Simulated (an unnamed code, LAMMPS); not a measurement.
## Ionic liquid EMIM+ Br- at 450 K (160 atoms): cheaper and dearer calculations compared

Aim: see how far forces, energy, pressure and gap of ionic liquid EMIM+ Br- at 450 K (160 atoms) move when the settings change, and what each change costs. A setting counts as converged where the r.m.s. difference of forces stays under 1 % of the r.m.s. force.

Program: the unnamed code. Level of theory: Kohn-Sham DFT, PBE+D3(BJ), PAW (set soft_2), plane waves. Results are calculated unless marked as measured.

## (1) The starting structure

The cell holds 160 atoms: 48 C, 16 N, 88 H and 8 Br. Its edges and angles: a = 12.179 Å, b = 12.179 Å, c = 12.179 Å, α = 90.0°, β = 90.0°, γ = 90.0°. 8 EMIM+, 8 Br- placed at random, at 1.41 g/cm³; overlaps pushed apart, then 10 ps at 700 K with Joung-Cheatham ions (J. Phys. Chem. B 112, 9020 (2008)); MMFF94 bonds, angles, torsions, charges and radii (Halgren, J. Comput. Chem. 17, 490 (1996)) in harmonic and 12-6 forms; charges of ions scaled by 0.8. Snapshot after 30 ps at 450 K and fixed volume.

Before any run, some limits are plain. The network of contacts between molecules at the start is that of the classical potential that made the cell, and needn't be the one that DFT or experiment would give. The density was typed from a rule of thumb and may lie off the real one at this temperature. Only the Γ point is sampled in the main run, in a cell whose shortest periodic width is 12 Å.

## (2) How the cell was made

A classical potential supplies the starting structure, since it reaches far longer times than DFT.

This step: classical MD, Joung-Cheatham ions (J. Phys. Chem. B 112, 9020 (2008)); MMFF94 bonds, angles, torsions, charges and radii (Halgren, J. Comput. Chem. 17, 490 (1996)) in harmonic and 12-6 forms; charges of ions scaled by 0.8 (LAMMPS 22 Jul 2025 - Update 4).

The input, in.lmp:

```
# ionic liquid EMIM+ Br-
units real
atom_style full
boundary p p p
bond_style harmonic
angle_style harmonic
dihedral_style opls
improper_style harmonic
special_bonds lj 0 0 0.5 coul 0 0 0.75
read_data data.lmp
neigh_modify delay 0 every 1 check yes one 4000
comm_modify cutoff 12.0
timestep 0.5
thermo_style custom step time temp pe press density
thermo_modify norm yes
# push overlapping molecules apart
pair_style soft 2.6
pair_coeff * * 0.0
variable a equal ramp(1,60)
fix ad all adapt 1 pair soft a * * v_a
velocity all create 700 587847 mom yes dist gaussian
fix lim all nve/limit 0.03
fix lan all langevin 700 700 50 587848 zero yes
thermo 1000
run 3000 post no
unfix ad
pair_style lj/cut/coul/long 9.0
pair_modify mix arithmetic tail yes
pair_coeff 1 1 0.0678 3.3680   # C
pair_coeff 2 2 0.0721 3.1460   # N
pair_coeff 3 3 0.0678 3.5860   # C
pair_coeff 4 4 0.0678 3.3270   # C
pair_coeff 5 5 0.0216 2.5400   # H
pair_coeff 6 6 0.0270 4.9017   # Br
# [... 18 lines left out ...]
compute msd all msd com yes
thermo 7500
fix md all nvt temp 450 450 100
run 30000 post no
print "== T450: mean square displacement over the hold $(c_msd[4]:%.2f) A^2"
unfix md
uncompute msd
write_dump all custom T450.dump id type xs ys zs modify sort id
```

Started as:

```
> lmp -in in.lmp -log none -nocite
```

Numbers of over 12 decimals in the logs are rounded to 6 here.

The log of the run:

```text
LAMMPS (22 Jul 2025 - Update 4)
Reading data file ...
  orthogonal box = (0 0 0) to (12.17923 12.17923 12.17923)
  160 atoms
  orthogonal box = (0 0 0) to (12.17923 12.17923 12.17923)
  152 bonds
  264 angles
  232 dihedrals
  40 impropers
   Step          Time           Temp          PotEng         Press         Density
         0   0              700            0.29307876     3375.1309      1.4050009
      1000   500            605.7964       1.6448733      4232.1833      1.4050009
      2000   1000           587.32377      1.6785911      14026.613      1.4050009
      3000   1500           599.98799      1.6924996      25726.496      1.4050009
[... 29 lines left out ...]
   Step          Time           Temp          PotEng         Press         Density
[... 4 lines left out ...]
   Step          Time           Temp          PotEng         Press         Density
[... 2 lines left out ...]
     30000   29000          466.58002     -1.7088031      8838.5714      1.4050009
     37500   36500          449.54389     -1.5224195      19957.853      1.4050009
     45000   44000          457.14227     -1.7532563      11128.721      1.4050009
     47000   46000          468.16145     -1.8019997      21570.295      1.4050009
== T450: mean square displacement over the hold 3.84 A^2
```

The input also reads data.lmp (atoms, bonds and types; not printed here).

## (3) Plane-wave single point

This run is the reference for what follows, at a cutoff of 420 eV.

The input, input.yaml:

```yaml
crystal:
  lattice:
    - [12.17923, 0.0, 0.0]
    - [0.0, 12.17923, 0.0]
    - [0.0, 0.0, 12.17923]
  atoms:
    - { symbol: C, position: [0.02725, 0.74654, 0.05896] }
    - { symbol: C, position: [0.03143, 0.76449, 0.1809] }
    - { symbol: "N", position: [0.13727, 0.73934, 0.22671] }
    - { symbol: C, position: [0.1567, 0.6946, 0.32582] }
    - { symbol: C, position: [0.26496, 0.70134, 0.33844] }
    - { symbol: "N", position: [0.30697, 0.75656, 0.24389] }
    - { symbol: C, position: [0.42191, 0.76576, 0.22265] }
    - { symbol: C, position: [0.22544, 0.79366, 0.18976] }
    - { symbol: H, position: [0.94508, 0.77259, 0.02638] }
    - { symbol: H, position: [0.03535, 0.66029, 0.05004] }
    - { symbol: H, position: [0.09951, 0.78344, 0.02267] }
    - { symbol: H, position: [0.00974, 0.85686, 0.21037] }
    - { symbol: H, position: [0.97164, 0.71365, 0.22296] }
    - { symbol: H, position: [0.08486, 0.68161, 0.38071] }
    - { symbol: H, position: [0.32862, 0.68222, 0.39767] }
    - { symbol: H, position: [0.44773, 0.84151, 0.1847] }
    - { symbol: H, position: [0.44732, 0.68817, 0.18228] }
    - { symbol: H, position: [0.46762, 0.76544, 0.29995] }
    - { symbol: H, position: [0.22247, 0.84853, 0.11636] }
    - { symbol: C, position: [0.61733, 0.22803, 0.55431] }
    - { symbol: C, position: [0.71594, 0.29628, 0.58637] }
    - { symbol: "N", position: [0.80999, 0.23332, 0.61524] }
    - { symbol: C, position: [0.832, 0.12629, 0.5971] }
    - { symbol: C, position: [0.9287, 0.10428, 0.64739] }
    - { symbol: "N", position: [0.96726, 0.20388, 0.68794] }
    - { symbol: C, position: [0.05209, 0.22125, 0.77035] }
    - { symbol: C, position: [0.90162, 0.28431, 0.65209] }
    - { symbol: H, position: [0.62059, 0.19951, 0.46927] }
    - { symbol: H, position: [0.53929, 0.27613, 0.56245] }
    - { symbol: H, position: [0.6071, 0.16571, 0.61601] }
    - { symbol: H, position: [0.74183, 0.36811, 0.5331] }
    - { symbol: H, position: [0.69195, 0.33362, 0.66503] }
    [... 122 atom lines left out ...]
    - { symbol: Br, position: [0.94216, 0.89409, 0.45498] }
    - { symbol: Br, position: [0.46026, 0.96827, 0.4735] }
    - { symbol: Br, position: [0.9271, 0.50224, 0.44021] }
    - { symbol: Br, position: [0.4953, 0.4753, 0.35454] }
    - { symbol: Br, position: [0.32245, 0.28417, 0.8613] }
    - { symbol: Br, position: [0.86144, 0.47761, 0.85212] }
kpoints:
  mp_grid: { grid: [1, 1, 1] }
hamiltonian:
  xc: pbe
  dispersion: d3bj
scf:
  occupations: { method: gaussian, width: 0.025 }
output:
  forces: true
  stress: true
  populations: true
  dos:
    method: { smearing: { sigma: 0.08 } }
    de: 0.1
    projected: { site_lists: { Br: [Br], C: [C], H: [H], "N": ["N"] } }
  eigenvalues: true
  write_density: true
  write_potential: true
  volumetric_format: npy
```

Started as:

```
> dft run input.yaml --threads 8 --pin off --max-ram 15872MiB --backend cpu --events-out ev --progress --plain --runs-dir out
```

The log of the run:

```text
Engine: dft, x86_64-unknown-linux-gnu
Pseudopotentials: kind: paw
Pseudopotential: C, paw, valence charge 4, recommended cutoff 420 eV (normal), C.paw
Pseudopotential: N, paw, valence charge 5, recommended cutoff 420 eV (normal), N.paw
Pseudopotential: H, paw, valence charge 1, recommended cutoff 420 eV (normal), H.paw
Pseudopotential: Br, paw, valence charge 7, recommended cutoff 420 eV (normal), Br.paw
[... 5 lines on functional and potentials left out ...]
Crystal: 160 atoms, lattice volume = 1806.590 Å³
Basis set: ecut = 420 eV, 35513 PW (Γ), exchange–correlation on 180×180×180 points (8 copies of the dense FFT grid, shifted against one another)
Bands: 368, of which v1, the nominal top of the filled ones, is band 208 counted from 1 (207 counted from 0)
Symmetry: 1 space group operations
Space group: P1 (ITA 1), of the structure as read, at distance tolerance 1.2e-4 Å
k-points: 1
[... 9 lines on functional and potentials left out ...]
Initial density: superposition of atomic densities (neutral atoms: chi_scale 0, normalization atom), corrected by the library's trained network
Initial wavefunctions: pseudopotential atomic-orbital guess
Functional: x = pbe(κ = 0.804, μ = 0.219515), c = pbe(β = 0.066725)
SCF iter   1: F=—  HF=-41872.245444 eV  |F-HF|=—  |Δ(HF+E_count)|=         —  Δρ=6.16e-3  dr2=9.04e-1  ethr=1.77e-3  ⟨swp⟩=6.0  Hψ=1731  notcnv=0  defer=78
preconditioner: auto → Resta (q_TF=auto, 2.136 Å⁻¹)  ε∞=2.4  [insulator: Δε(μ)=2.903 eV  Ē_g=14.580 eV  σ=0.025 eV  W_gap=1.00  n_scr=304 (ndim 8)  ℏωp=17.2 eV  f_vac=0.155  D(μ)=0.00/eV (n_scr^D=0)  ε∞_Penn≈2.4]
SCF iter   2: F=—  HF=-41872.063513 eV  |F-HF|=—  |Δ(HF+E_count)|=   1.82e-1  Δρ=2.78e-3  dr2=1.54e-1  ethr=2.17e-4  ⟨swp⟩=3.0  Hψ=640  notcnv=0  defer=152
SCF iter   3: F=—  HF=-41872.054536 eV  |F-HF|=—  |Δ(HF+E_count)|=   8.98e-3  Δρ=1.27e-3  dr2=3.73e-2  ethr=3.70e-5  ⟨swp⟩=2.0  Hψ=427  notcnv=0  defer=152
SCF iter   4: F=—  HF=-41872.053671 eV  |F-HF|=—  |Δ(HF+E_count)|=   8.65e-4  Δρ=3.76e-4  dr2=3.58e-3  ethr=8.96e-6  ⟨swp⟩=2.0  Hψ=432  notcnv=0  defer=152
SCF iter   5: F=—  HF=-41872.054369 eV  |F-HF|=—  |Δ(HF+E_count)|=   6.99e-4  Δρ=1.70e-4  dr2=5.81e-4  ethr=8.60e-7  ⟨swp⟩=2.0  Hψ=625  notcnv=0  defer=152
SCF iter   6: F=—  HF=-41872.054503 eV  |F-HF|=—  |Δ(HF+E_count)|=   1.34e-4  Δρ=7.60e-5  dr2=1.12e-4  ethr=1.40e-7  ⟨swp⟩=2.0  Hψ=424  notcnv=0  defer=152
SCF iter   7: F=—  HF=-41872.054536 eV  |F-HF|=—  |Δ(HF+E_count)|=   3.23e-5  Δρ=2.02e-5  dr2=7.42e-6  ethr=2.69e-8  ⟨swp⟩=2.0  Hψ=420  notcnv=0  defer=152
SCF iter   8: F=—  HF=-41872.057194 eV  |F-HF|=—  |Δ(HF+E_count)|=   2.66e-3  Δρ=8.65e-6  dr2=1.43e-6  ethr=1.78e-9  ⟨swp⟩=2.0  Hψ=424  notcnv=0  defer=152
SCF iter   9: F=—  HF=-41872.057195 eV  |F-HF|=—  |Δ(HF+E_count)|=   1.02e-6  Δρ=2.84e-6  dr2=1.58e-7  ethr=3.44e-10  ⟨swp⟩=2.0  Hψ=424  notcnv=0  defer=152
SCF iter  10: F=-41872.057195 eV  HF=-41872.057195 eV  |F-HF|=9.28e-9  |Δ(HF+E_count)|=   1.21e-7  Δρ=1.16e-6  dr2=2.86e-8  ethr=2.40e-11  ⟨swp⟩=22.0  Hψ=3618  notcnv=0
SCF 1 converged in 10 iterations: F = -41872.057195 eV  dr2 = 2.86e-8
  greatest PAW one-centre occupation: 0.913 electrons in one spin orbital (limit 2), on the Br atom at site 159 (counted from 0), in its partial waves of l = 0
SCF converged after 10 iterations
Free energy (F): -41872.057195 eV
Harris-Foulkes:  -41872.057195 eV  (|F-HF|=9.28e-9)
Internal energy: -41872.057195 eV  (E = F + TS)
E sigma→0 (E₀):  -41872.057195 eV
Fermi energy:    1.977486 eV
--- Per-component energies (eV) ---
  E_band       = -3178.559236
  E_kinetic    = 8814.136210
  E_local      = -27790.086034  (includes V_loc(G=0)·N_el)
  E_nonlocal   = 2764.476916
  E_hartree    = 9874.493741
  E_xc         = -6164.337598
  E_vxc        = -5909.462099  (∫ρ·V_xc dr)
  E_paw        = -24844.497660  (= ΣΔE_a)
  E_vpaw       = -806.494062  (= ΣTr[D̂ρ^β])
  E_aug_tail   = -0.119167  (compensation charges beyond the density's cutoff)
  E_ewald      = -4516.594678
  E_disp       = -9.528926  (pairwise vdW)
  E_smearing   = -0.000000  (= −TS)
  E_closure    = 0.000000  (closes the sum)
  Σ components = -41872.057195   (vs F -41872.057195, Δ=0.00e0)
--- Forces (eV/Å), atoms counted from 1 ---
  atom   1  C     -0.71160939     0.48752548     0.61433598
  atom   2  C     -1.75448578     2.88527091     1.35764793
  atom   3  N     -1.73141046     2.21252060    -1.09935208
  atom   4  C     -1.75236027    -0.61212821     1.30369364
  atom   5  C      3.10684813     0.18114098    -0.10760324
  atom   6  N      1.94577098    -0.26991292     3.31798097
  atom   7  C      1.23205777    -0.76382250     0.73657127
  atom   8  C     -1.75996922     0.11306461    -3.56364858
  atom   9  H      1.05461712     0.04879068     0.05759124
  atom  10  H     -0.00104671    -1.43752821    -0.62279316
  atom  11  H     -0.23475031     0.46526584    -0.70105068
  atom  12  H      0.38449048    -2.17887001    -1.00852034
  atom  13  H     -0.23287276    -0.27176123     0.26516422
  atom  14  H      0.74201197    -0.62467519    -0.41003584
[...]
atom 159  Br     0.08013621     0.09930438     0.08643170
  atom 160  Br     0.16404184     0.00882581     0.00082174
  max |Σ_I F_I| component: 8.66e-5 eV/Å
--- Stress (GPa, compression-positive) ---
        2.561351      -0.079237       1.126991
       -0.079238       2.904317      -0.254164
        1.126991      -0.254164       2.714645
  P = ⅓ Tr σ = 2.7268 GPa (27.268 kbar)
--- Band table (eV) ---
  k-point 0: bands = ["-22.6524", "-22.4917", "-22.3310", "-22.2798", [... 352 levels ...], "10.6975", "10.7262", "10.8324", "10.8384", "10.9192", "10.9236", "10.9682", "10.9806", "10.9967", "11.0461", "11.0790", "11.1146"]
--- Löwdin populations: 160 sites ---
  site symbol       q [e]
     0      C      4.4474
     1      C      4.1504
     2      N      4.9532
[...]
159     Br      7.7585
  spilling = 0.013379 (of n_electrons = 416.000000)
```

Wall time 9.8 s (8 threads of Intel Xeon Platinum 8488C (Sapphire Rapids), shared host); peak memory 2.4 GiB; 68 s of CPU time.

Reading the cycles: dr2 is the Hartree energy of the density residual (eV), the measure of convergence; HF is the Harris–Foulkes estimate of the energy, which meets the free energy F at convergence.

Read from the output:

| Quantity | Value |
| --- | --- |
| free energy | -41872.0572 eV |
| free energy per atom | -261.7004 eV/atom |
| SCF cycles | 10 |
| pressure | 2.727 GPa |
| r.m.s. force component | 1.055 eV/Å |
| longest force | 4.439 eV/Å |
| Fermi energy | 1.977 eV |
| gap (highest filled to lowest empty level) | 2.478 eV |
| spilling of the projection | 0.01338 |

The r.m.s. force component of 1.1 eV/Å and the pressure of 2.7 GPa set the scale for the differences below.

## (4) Support functions low

With localised support functions most steps grow linearly with size, though the diagonalisation grows faster unless the density matrix is cut; this run measures error and cost at this size.

This step: Kohn-Sham DFT, PBE+D3(BJ), PAW (set soft_2), localised support functions (low) (unnamed code).

input.yaml, the sections that differ from step 3:

```yaml
scf:
  occupations: { method: gaussian, width: 0.025 }
  eigensolver: { kind: { support_functions: { accuracy: low } } }
  max_iter: 150
output:
  forces: true
  stress: true
  populations: true
  dos:
    method: { smearing: { sigma: 0.15 } }
    de: 0.1
    projected: { site_lists: { Br: [Br], C: [C], H: [H], "N": ["N"] } }
  eigenvalues: true
# crystal, kpoints, hamiltonian: as in step 3
```

The log of the run:

```text
Warning: scf.eigensolver.kind.support_functions: disabling space-group detection — the functions' gradient is summed over unrotated k-points, so no spatial operation reduces the k-mesh or symmetrises the density; time reversal is kept, so that k and −k are solved as one point where they differ and the mesh holds both, and exact exchange and, on two spinor components, a DFT+U term hold to it where the run has them: [...]
settings of this run that can trade accuracy for cost: scf.eigensolver.kind.support_functions; scf.eigensolver.kind.support_functions.accuracy: low [...]
[...]
Crystal: 160 atoms, lattice volume = 1806.590 Å³
Basis set: ecut = 420 eV, 35513 PW (Γ), exchange–correlation on 180×180×180 points (8 copies of the dense FFT grid, shifted against one another)
Bands: 250, of which v1, the nominal top of the filled ones, is band 208 counted from 1 (207 counted from 0)
Symmetry: 1 space group operations
k-points: 1
[...]
SCF iter   1: F=—  HF=-41901.473722 eV  |F-HF|=—  |Δ(HF+E_count)|=         —  Δρ=1.01e-1  dr2=2.02e2  ethr=1.00e-1
[...]
SCF iter  10: F=—  HF=-41872.549814 eV  |F-HF|=—  |Δ(HF+E_count)|=   4.78e-3  Δρ=7.42e-5  dr2=1.33e-4  ethr=1.06e-7  κ⁻¹=1.3e-5(r=7)
SCF iter  11: F=-41872.553149 eV  HF=-41872.553147 eV  |F-HF|=2.56e-6  |Δ(HF+E_count)|=   3.33e-3  Δρ=2.32e-5  dr2=1.61e-5  ethr=3.20e-8
SCF 1 converged in 11 iterations: F = -41872.587763 eV  dr2 = 1.61e-5
[...]
output.dos: on the support functions the solved levels are converged up to 3.662 eV from the Fermi level, so that the curves end at 2.822 eV, below the run's highest bands: a larger scf.n_extra_bands or scf.max_iter (beside forces or a stress its default or more) can extend them
SCF converged after 11 iterations
Stability not checked: this state was not tested for a lower state beside it, because the mixer in use, unlike msr1, does not test its closes by its own steps (another_mixer; see scf.mixing.algorithm and scf.lower_state_search)
Free energy (F): -41872.587763 eV
[...]
Internal energy: -41872.587763 eV  (E = F + TS)
E sigma→0 (E₀):  -41872.587763 eV
Fermi energy:    1.976176 eV
[...]
Σ components = -41872.587763   (vs F -41872.587763, Δ=0.00e0)
--- Forces (eV/Å), atoms counted from 1 ---
  atom   1  C     -0.71029290     0.48329920     0.60560009
  atom   2  C     -1.76167732     2.88465135     1.36549123
  atom   3  N     -1.72581292     2.21326424    -1.09767764
  atom   4  C     -1.75670971    -0.61183446     1.30782659
[...]
atom 160  Br     0.16426772     0.00845521     0.00087350
  max |Σ_I F_I| component: 7.09e-3 eV/Å
--- Stress (GPa, compression-positive) ---
        2.539299      -0.077782       1.126559
       -0.077787       2.882863      -0.253476
        1.126560      -0.253470       2.690897
  P = ⅓ Tr σ = 2.7044 GPa (27.044 kbar)
--- Band table (eV) ---
[...]
--- Löwdin populations: 160 sites ---
  site symbol       q [e]
     0      C      4.4473
     1      C      4.1504
     2      N      4.9529
[...]
159     Br      7.7586
  spilling = 0.013382 (of n_electrons = 416.000000)
[...]
```

Wall time 40 s (8 threads); peak memory 2.6 GiB; 4.9 min of CPU time.

The program notes that the band table was not solved further than the SCF left it and it switched symmetry off.

Keys that differ from the reference: support_functions.accuracy = "low" and scf.max_iter = 150.

Forces differ from the reference by 5.4 meV/Å r.m.s., 0.51 % of their size, within a tolerance of 1 %; the energy by -3.3 meV/atom and the pressure by -0.022 GPa. It took 40 s and 11 cycles; the reference's time can't be set against it, since the two runs asked for unlike analyses.

(Part 1 of 4 ends here.)

[Logs are printed without paths, hosts, clocks, repeated set-up lines and the standing remarks that a program may print on its own settings, such as how far it seeks lower states.]

[Hosts, paths, dates, database ids (printed as entryN), source tags and the programs' standing remarks are cut or masked in the printed files.]

[The MMFF94 radii named for the starting cell were scaled by 0.96; in molecules described by MMFF94, hydrogen bound to N, O or S took a small fixed 12-6 site in their place.]
